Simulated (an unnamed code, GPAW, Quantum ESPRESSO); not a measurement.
# Bilayer H-WS2: surface electronic structure, part 6 of 9

How far below the vacuum do the levels of bilayer H-WS2 lie, and where along the normal do they sit?

From the literature, measured:
- Band energy, interlayer splitting of the top valence bands at Gamma in bilayer WS2: 0.66 eV (nanoARPES, EDC fit; CVD bilayer WS2 on bilayer graphene/SiC; 300 K; Spectrum from mixed area containing both bilayer and single-layer WS2). “Nanoscale mapping of quasiparticle band alignment”, 2019, pmc:6650412.
- Band energy, bright A exciton (X0) minus spin-forbidden dark exciton (D1) energy splitting; dark state lies lower: 37 meV (photoluminescence with high and low numerical aperture objectives; exfoliated bilayer encapsulated in hBN; 4 K; Bright-dark exciton splitting from PL lines, includes exciton binding and exchange differences, not a bare band splitting; hBN-encapsulated bilayer). “Quantum interference between dark-excitons and zone-edged acoustic phonons in few-layer WS2”, 2023, pmc:9816112.
- Band energy, direct minus indirect gap in bilayer: 300 meV (photoluminescence; exfoliated bilayer from CVT-grown crystal; Difference of direct and indirect PL emission peaks; exciton binding and phonon energies not removed). “Evolution of Electronic Structure in Atomically Thin Sheets of WS2 and WSe2”, 2012, arxiv:1212.5415.

unnamed code, Quantum ESPRESSO 7.5 and GPAW 26.7.0; DFT, PBEsol, plane-wave PAW, default files, scalar-relativistic (the session's first sound run).

So far, gap on the k-mesh (eV): step 2 (relaxing the atoms, PBEsol) 1.19; step 3 (bands by layer, PBEsol) 1.19; step 4 (with spin–orbit coupling, PBEsol spin-orbit) 1.06; step 6 (Quantum ESPRESSO: self-consistent run) 1.19.

## 9. Quantum ESPRESSO: bands

Level of this step: DFT, PBEsol, plane waves, ultrasoft GBRV pseudopotentials, scalar-relativistic (Quantum ESPRESSO).

The bands are solved at chosen points on the fixed potential, and their plane-wave coefficients give each state's share by layer.

bands.in reads:

```
&control
  calculation = 'bands'
  prefix = 'pes'
  outdir = './tmp'
  pseudo_dir = './pp'
  verbosity = 'high'
/
&system
  ibrav = 0
  nat = 6
  ntyp = 2
  ecutwfc = 40.0
  ecutrho = 200.0
  occupations = 'smearing'
  nbnd = 34
  smearing = 'fd'
  degauss = 0.00147
/
&electrons
  conv_thr = 6e-09
  mixing_beta = 0.3
  electron_maxstep = 120
  mixing_mode = 'local-TF'
  diago_full_acc = .true.
/
ATOMIC_SPECIES
S 32.0600 s_pbesol_v1.4.uspp.F.UPF
W 183.8400 w_pbesol_v1.2.uspp.F.UPF
CELL_PARAMETERS angstrom
 3.121859682 0.000000000 -0.000000000
 -1.560929841 2.703609792 0.000000000
 -0.000000000 0.000000000 24.293690333
ATOMIC_POSITIONS crystal
S 0.666666667 0.333333333 0.685085007
W 0.333333333 0.666666667 0.620350475
S 0.666666667 0.333333333 0.555794807
S -0.000000000 0.000000000 0.443727691
W 0.666666667 0.333333333 0.379095212
S -0.000000000 0.000000000 0.314399232
K_POINTS crystal
48
 0.33333333 0.33333333 0.00000000 1
 0.31666667 0.31666667 0.00000000 1
 0.30000000 0.30000000 0.00000000 1
 0.28333333 0.28333333 0.00000000 1
 0.26666667 0.26666667 0.00000000 1
 0.25000000 0.25000000 0.00000000 1
 ! [... 40 more points ...]
 0.36666667 0.26666667 0.00000000 1
 0.35000000 0.30000000 0.00000000 1
```

Started as:

```console
$ OMP_NUM_THREADS=1 mpirun -n 8 pw.x -nk 8 -in bands.in > bands.out
```

The program printed:

```text
[banner, memory and clock lines left out]
Program PWSCF v.7.5 starts

          URL

     Atomic positions and unit cell read from directory:
     ./tmp/pes.save/

     Message from routine setup:
     using ibrav=0 with symmetry is DISCOURAGED, use correct ibrav instead

     G-vector sticks info

     bravais-lattice index     =            0
     lattice parameter (alat)  =       5.8995  a.u.
     unit-cell volume          =    1383.7177 (a.u.)^3
     number of atoms/cell      =            6
     number of atomic types    =            2
     number of electrons       =        52.00
     number of Kohn-Sham states=           34
     kinetic-energy cutoff     =      40.0000  Ry
     charge density cutoff     =     200.0000  Ry
     Exchange-correlation= SLA  PW   PSX  PSC
                           (   1   4  10   8   0   0   0)

     celldm(1)=   5.899460  celldm(2)=   0.000000  celldm(3)=   0.000000
     celldm(4)=   0.000000  celldm(5)=   0.000000  celldm(6)=   0.000000

     crystal axes: (cart. coord. in units of alat)
               a(1) = (   1.000000   0.000000  -0.000000 )
               a(2) = (  -0.500000   0.866025   0.000000 )
               a(3) = (  -0.000000   0.000000   7.781801 )

     reciprocal axes: (cart. coord. in units 2 pi/alat)
               b(1) = (  1.000000  0.577350  0.000000 )
               b(2) = ( -0.000000  1.154701 -0.000000 )
               b(3) = (  0.000000  0.000000  0.128505 )

     PseudoPot. # 1 for S  read from file:
     ./pp/s_pbesol_v1.4.uspp.F.UPF
     Pseudo is Ultrasoft + core correction, Zval =  6.0
     Generated by new atomic code, or converted to UPF format
     Using radial grid of  907 points,  6 beta functions with:
                l(1) =   0
                l(2) =   0
                l(3) =   1
                l(4) =   1
                l(5) =   2
                l(6) =   2
     Q(r) pseudized with  8 coefficients,  rinner =    1.300   1.300   1.300
                                                       1.300   1.300

     PseudoPot. # 2 for W  read from file:
     ./pp/w_pbesol_v1.2.uspp.F.UPF
     Pseudo is Ultrasoft + core correction, Zval = 14.0
     Generated by new atomic code, or converted to UPF format
     Using radial grid of  923 points,  8 beta functions with:
                l(1) =   0
                l(2) =   0
                l(3) =   0
                l(4) =   1
                l(5) =   1
                l(6) =   2
                l(7) =   2
                l(8) =   3
     Q(r) pseudized with  6 coefficients,  rinner =    1.350   1.350   1.350
                                                       1.350   1.350   1.350
                                                       1.350

     atomic species   valence    mass     pseudopotential
     S                 6.00    32.06000     S ( 1.00)
     W                14.00   183.84000     W ( 1.00)

      6 Sym. Ops. (no inversion) found

                                    s                        frac. trans.

      isym =  1     identity

 cryst.   s( 1) = (     1          0          0      )
                  (     0          1          0      )
                  (     0          0          1      )

 cart.    s( 1) = (  1.0000000  0.0000000  0.0000000 )
                  (  0.0000000  1.0000000  0.0000000 )
                  (  0.0000000  0.0000000  1.0000000 )

      isym =  2     120 deg rotation - cryst. axis [0,0,1]

 cryst.   s( 2) = (     0          1          0      )
                  (    -1         -1          0      )
                  (     0          0          1      )

 cart.    s( 2) = ( -0.5000000 -0.8660254  0.0000000 )
                  (  0.8660254 -0.5000000  0.0000000 )
                  (  0.0000000  0.0000000  1.0000000 )

      isym =  3     120 deg rotation - cryst. axis [0,0,-1]

 cryst.   s( 3) = (    -1         -1          0      )
                  (     1          0          0      )
                  (     0          0          1      )

 cart.    s( 3) = ( -0.5000000  0.8660254  0.0000000 )
                  ( -0.8660254 -0.5000000  0.0000000 )
                  (  0.0000000  0.0000000  1.0000000 )

      isym =  4     inv. 180 deg rotation - cart. axis [1,0,0]

 cryst.   s( 4) = (    -1          0          0      )
                  (     1          1          0      )
                  (     0          0          1      )

 cart.    s( 4) = ( -1.0000000  0.0000000  0.0000000 )
                  (  0.0000000  1.0000000  0.0000000 )
                  (  0.0000000  0.0000000  1.0000000 )

      isym =  5     inv. 180 deg rotation - cryst. axis [0,1,0]

 cryst.   s( 5) = (     1          1          0      )
                  (     0         -1          0      )
                  (     0          0          1      )

 cart.    s( 5) = (  0.5000000  0.8660254  0.0000000 )
                  (  0.8660254 -0.5000000  0.0000000 )
                  (  0.0000000  0.0000000  1.0000000 )

      isym =  6     inv. 180 deg rotation - cryst. axis [1,1,0]

 cryst.   s( 6) = (     0         -1          0      )
                  (    -1          0          0      )
                  (     0          0          1      )

 cart.    s( 6) = (  0.5000000 -0.8660254  0.0000000 )
                  ( -0.8660254 -0.5000000  0.0000000 )
                  (  0.0000000  0.0000000  1.0000000 )

   Cartesian axes

     site n.     atom                  positions (alat units)
         1        S      tau(   1) = (   0.5000000   0.2886751   5.3311951  )
         2        W      tau(   2) = (  -0.0000000   0.5773503   4.8274439  )
         3        S      tau(   3) = (   0.5000000   0.2886751   4.3250845  )
         4        S      tau(   4) = (  -0.0000000   0.0000000   3.4530005  )
         5        W      tau(   5) = (   0.5000000   0.2886751   2.9500434  )
         6        S      tau(   6) = (  -0.0000000   0.0000000   2.4465922  )

   Crystallographic axes

     site n.     atom                  positions (cryst. coord.)
         1        S      tau(   1) = (  0.6666667  0.3333333  0.6850850  )
         2        W      tau(   2) = (  0.3333333  0.6666667  0.6203505  )
         3        S      tau(   3) = (  0.6666667  0.3333333  0.5557948  )
         4        S      tau(   4) = (  0.0000000  0.0000000  0.4437277  )
         5        W      tau(   5) = (  0.6666667  0.3333333  0.3790952  )
         6        S      tau(   6) = (  0.0000000  0.0000000  0.3143992  )

     number of k points=    48  Fermi-Dirac smearing, width (Ry)=  0.0015
                       cart. coord. in units 2pi/alat
        k(    1) = (   0.3333333   0.5773503   0.0000000), wk =   0.0416667
        k(    2) = (   0.3166667   0.5484828   0.0000000), wk =   0.0416667
        k(    3) = (   0.3000000   0.5196152   0.0000000), wk =   0.0416667
        k(    4) = (   0.2833333   0.4907477   0.0000000), wk =   0.0416667
        k(    5) = (   0.2666667   0.4618802   0.0000000), wk =   0.0416667
        k(    6) = (   0.2500000   0.4330127   0.0000000), wk =   0.0416667
        k(    7) = (   0.2333333   0.4041452   0.0000000), wk =   0.0416667
        k(    8) = (   0.2166667   0.3752777   0.0000000), wk =   0.0416667
        k(    9) = (   0.2000000   0.3464102   0.0000000), wk =   0.0416667
        k(   10) = (   0.1833333   0.3175426   0.0000000), wk =   0.0416667
        k(   11) = (   0.1666667   0.2886751   0.0000000), wk =   0.0416667
        k(   12) = (   0.1500000   0.2598076   0.0000000), wk =   0.0416667
        k(   13) = (   0.1333333   0.2309401   0.0000000), wk =   0.0416667
        k(   14) = (   0.1166667   0.2020726   0.0000000), wk =   0.0416667
        k(   15) = (   0.1000000   0.1732051   0.0000000), wk =   0.0416667
        k(   16) = (   0.0833333   0.1443376   0.0000000), wk =   0.0416667
[...]
cryst. coord.
[...]
k(   41) = (   0.4666667   0.0666667   0.0000000), wk =   0.0416667
        k(   42) = (   0.4500000   0.1000000   0.0000000), wk =   0.0416667
        k(   43) = (   0.4333333   0.1333333   0.0000000), wk =   0.0416667
        k(   44) = (   0.4166667   0.1666667   0.0000000), wk =   0.0416667
        k(   45) = (   0.4000000   0.2000000   0.0000000), wk =   0.0416667
        k(   46) = (   0.3833333   0.2333333   0.0000000), wk =   0.0416667
        k(   47) = (   0.3666667   0.2666667   0.0000000), wk =   0.0416667
        k(   48) = (   0.3500000   0.3000000   0.0000000), wk =   0.0416667

     Dense  grid:    65961 G-vectors     FFT dimensions: (  27,  27, 216)

     Smooth grid:    47255 G-vectors     FFT dimensions: (  24,  24, 192)

     The potential is recalculated from file :
     ./tmp/pes.save/charge-density

     negative rho (up, down):  1.341E-01 0.000E+00
     Starting wfcs are   42 randomized atomic wfcs

     Band Structure Calculation
     Davidson diagonalization with overlap

     Computing kpt #:     1  of     6 on this pool

     Computing kpt #:     2  of     6 on this pool

     Computing kpt #:     3  of     6 on this pool

     Computing kpt #:     4  of     6 on this pool

     Computing kpt #:     5  of     6 on this pool

     Computing kpt #:     6  of     6 on this pool

     ethr =  1.15E-11,  avg # of iterations = 44.9

     End of band structure calculation

          k = 0.3333 0.5774 0.0000 (  6000 PWs)   bands (ev):

   -70.9543 -70.8482 -35.3590 -35.3187 -35.2537 -35.2133 -35.1913 -35.0855
    -9.4149  -9.3501  -9.3203  -9.2393  -3.1498  -3.0593  -2.7131  -2.5638
    -1.7813  -1.7794  -1.1144  -0.9893  -0.4186  -0.3852   0.3888   0.6176
     2.9029   3.0338   4.9510   5.0541   6.0535   6.1661   7.1400   7.2512
     8.7825   8.7944

          k = 0.3167 0.5485 0.0000 (  5946 PWs)   bands (ev):

   -70.9544 -70.8483 -35.3660 -35.3087 -35.2607 -35.2033 -35.1913 -35.0855
    -9.4319  -9.3595  -9.3263  -9.2481  -3.1307  -3.0395  -2.7715  -2.6165
    -1.7235  -1.7022  -1.0995  -0.9733  -0.4657  -0.3711   0.4147   0.6405
     2.8607   2.9927   5.0030   5.1078   6.0685   6.1840   7.0739   7.2511
     8.7395   8.7690

          k = 0.3000 0.5196 0.0000 (  5944 PWs)   bands (ev):

   -70.9547 -70.8486 -35.3775 -35.2900 -35.2722 -35.1924 -35.1846 -35.0865
    -9.4847  -9.3901  -9.3491  -9.2729  -3.0756  -2.9794  -2.8820  -2.7191
    -1.5829  -1.5526  -1.0544  -0.9286  -0.5482  -0.3761   0.4874   0.7093
     2.7467   2.8785   5.1301   5.2476   6.1088   6.2292   6.9270   7.2024
     8.6428   8.7021

          k = 0.2833 0.4907 0.0000 (  5938 PWs)   bands (ev):

   -70.9552 -70.8492 -35.3859 -35.2806 -35.2692 -35.1942 -35.1638 -35.0883
    -9.5733  -9.4483  -9.3949  -9.3073  -3.0384  -2.9296  -2.8870  -2.7882
    -1.4646  -1.4047  -0.9617  -0.8417  -0.6249  -0.4054   0.5962   0.8138
     2.5940   2.7242   5.2508   5.4287   6.1673   6.2924   6.7704   7.0694
     8.5249   8.6099

          k = 0.2667 0.4619 0.0000 (  5920 PWs)   bands (ev):

[...]
8.4057   8.4973

          k = 0.2500 0.4330 0.0000 (  5930 PWs)   bands (ev):

[...]
8.2983   8.3703

          k = 0.2333 0.4041 0.0000 (  5946 PWs)   bands (ev):

[...]
8.2057   8.2435

          k = 0.2167 0.3753 0.0000 (  5936 PWs)   bands (ev):

[...]
8.1082   8.1385

          k = 0.2000 0.3464 0.0000 (  5924 PWs)   bands (ev):

[...]
7.9912   8.0499

          k = 0.1833 0.3175 0.0000 (  5914 PWs)   bands (ev):

[...]
7.8599   7.9426

          k = 0.1667 0.2887 0.0000 (  5908 PWs)   bands (ev):

[...]
7.7043   7.8033

          k = 0.1500 0.2598 0.0000 (  5902 PWs)   bands (ev):

[...]
7.5181   7.6285

          k = 0.1333 0.2309 0.0000 (  5884 PWs)   bands (ev):

[...]
7.3035   7.4227

          k = 0.1167 0.2021 0.0000 (  5874 PWs)   bands (ev):

[...]
7.0685   7.1955

          k = 0.1000 0.1732 0.0000 (  5862 PWs)   bands (ev):

[...]
6.8248   6.9593

          k = 0.0833 0.1443 0.0000 (  5856 PWs)   bands (ev):

[...]
k = 0.4667 0.3464 0.0000 (  5928 PWs)   bands (ev):

[...]
7.4117   7.7769

          k = 0.4500 0.3753 0.0000 (  5930 PWs)   bands (ev):

[...]
7.4145   7.6324

          k = 0.4333 0.4041 0.0000 (  5930 PWs)   bands (ev):

[...]
7.5716   7.7923

          k = 0.4167 0.4330 0.0000 (  5936 PWs)   bands (ev):

[...]
7.8367   8.0232

          k = 0.4000 0.4619 0.0000 (  5946 PWs)   bands (ev):

[...]
8.1109   8.2615

          k = 0.3833 0.4907 0.0000 (  5956 PWs)   bands (ev):

[...]
8.3673   8.4800

          k = 0.3667 0.5196 0.0000 (  5970 PWs)   bands (ev):

   -70.9546 -70.8485 -35.3832 -35.2867 -35.2779 -35.1921 -35.1813 -35.0863
    -9.4663  -9.3809  -9.3445  -9.2671  -3.0943  -3.0043  -2.9023  -2.7785
    -1.6633  -1.5039  -1.0368  -0.8385  -0.4941  -0.3990   0.4741   0.6814
     2.7680   2.9092   5.1358   5.2421   6.1238   6.2583   6.9977   7.1839
     8.5815   8.6549

          k = 0.3500 0.5485 0.0000 (  5974 PWs)   bands (ev):

   -70.9544 -70.8483 -35.3673 -35.3080 -35.2620 -35.2026 -35.1915 -35.0856
    -9.4294  -9.3584  -9.3261  -9.2471  -3.1327  -3.0418  -2.7755  -2.6274
    -1.7306  -1.6960  -1.0974  -0.9608  -0.4539  -0.3796   0.4135   0.6363
     2.8637   2.9972   5.0023   5.1067   6.0702   6.1880   7.0904   7.2416
     8.7285   8.7630

     XML data file, pseudopotentials, collected wavefunctions

```

A(k,E), total over k along the path and E. Zero: valence-band maximum.

Ten even steps from '0' (0.0 eV⁻¹) to '9' (12.3 eV⁻¹), each cell a mean:
```
233233221258996322101344410232
001111345654345654444310012100
132101112100000121220000000121
100011110000000000000000000001
000000000000000000000000000000
000000000000000000000000000000
000000000011111000000000000000
320000000100000100000000000123
002200012111111111000000122200
000022332110001112211234200000
000012211124553111245422200000
001220000133222223321111220000
222001233420001253011111133222
000021012236763211310000002000
321321131141014210012222111323
124222212300000221000011122221
222222212000000023221100011112
321123320000000001232222221123
000120100000000000012211000000
322211101000000011110112232123
243221110011011101121000001442
000000001100000110001211122000
```
Columns: k along the path (Å⁻¹) from 0 to 3.17; rows upwards: E (eV) from -7.28 to 2.81.

Peaks of A(k,E) at the labelled points: for each region the eleven nearest the zero at most, each over 6 % of that point's highest, and the highest may be left out; weight and spread sum the levels within three half widths or 0.3 eV, so near peaks share levels. Peaks of the spectral function, the first 40 of 82 rows:

| point | weight on | E (eV) | A (1/eV) | weight near the peak | rms spread of levels (eV) |
| --- | --- | --- | --- | --- | --- |
| K | total | -3.95 | 11.54 | 2 | 0.017 |
| K | total | -3.17 | 6.65 | 2 | 0.114 |
| K | total | -2.93 | 6.628 | 2 | 0.114 |
| K | total | -0.65 | 7.206 | 2 | 0.065 |
| K | total | -0.53 | 7.053 | 2 | 0.065 |
| K | total | 1.41 | 7.536 | 2 | 0.052 |
| K | total | 1.49 | 7.572 | 2 | 0.052 |
| K | total | 2.51 | 7.416 | 2 | 0.056 |
| K | total | 2.61 | 7.504 | 2 | 0.056 |
| K | top | -6.61 | 3.66 | 0.576 | 0.011 |
| K | top | -6.11 | 3.329 | 0.532 | 0.02 |
| K | top | -5.33 | 4.042 | 0.632 | 0 |
| K | top | -4.67 | 2.861 | 0.493 | 0.041 |
| K | top | -3.95 | 4.991 | 0.857 | 0.016 |
| K | top | -2.93 | 3.36 | 0.551 | 0.044 |
| K | top | -0.51 | 5.181 | 0.842 | 0.005 |
| K | top | 1.51 | 5.331 | 0.862 | 0.001 |
| K | top | 2.61 | 3.643 | 0.58 | 0.016 |
| K | middle | -3.95 | 4.592 | 0.789 | 0.016 |
| K | middle | -3.17 | 2.412 | 0.786 | 0.114 |
| K | middle | -2.93 | 2.801 | 0.786 | 0.114 |
| K | middle | -0.65 | 1.114 | 0.307 | 0.065 |
| K | middle | -0.53 | 1.084 | 0.307 | 0.065 |
| K | middle | 1.41 | 1.017 | 0.271 | 0.052 |
| K | middle | 1.49 | 1.045 | 0.271 | 0.052 |
| K | middle | 2.51 | 2.437 | 0.639 | 0.056 |
| K | middle | 2.61 | 2.309 | 0.639 | 0.056 |
| Γ | total | -6.85 | 6.348 | 1 | 0 |
| Γ | total | -3.49 | 17.08 | 5 | 0.066 |
| Γ | total | -3.39 | 15.62 | 5 | 0.066 |
| Γ | total | -2.17 | 20.91 | 5 | 0.05 |
| Γ | total | -2.07 | 16.62 | 5 | 0.05 |
| Γ | total | -1.03 | 6.39 | 1 | 0 |
| Γ | total | 0.01 | 6.38 | 1 | 0 |
| Γ | total | 2.35 | 15.88 | 6 | 0.098 |
| Γ | total | 2.45 | 17.11 | 8 | 0.13 |
| Γ | total | 2.59 | 17.18 | 8 | 0.13 |
| Γ | total | 2.69 | 15.94 | 6 | 0.097 |
| Γ | top | -6.85 | 2.819 | 0.444 | 0 |
| Γ | top | -3.55 | 2.6 | 1.902 | 0.061 |

Levels are drawn here with a half width of 0.05 eV, so heights of A(k,E) don't compare between steps with other widths.

(Part 6 of 9 ends here.)

[Logs are printed without paths, hosts, clocks, repeated set-up lines and the standing remarks that a program may print on its own settings, such as how far it seeks lower states.]

[Hosts, paths, dates, database ids (printed as entryN), source tags and the programs' standing remarks are cut or masked in the printed files.]

[Maps of the electrostatic potential energy from the unnamed code leave out the sawtooth potential of an applied field or a dipole correction, so their vacuum need not be flat; work functions include it.]
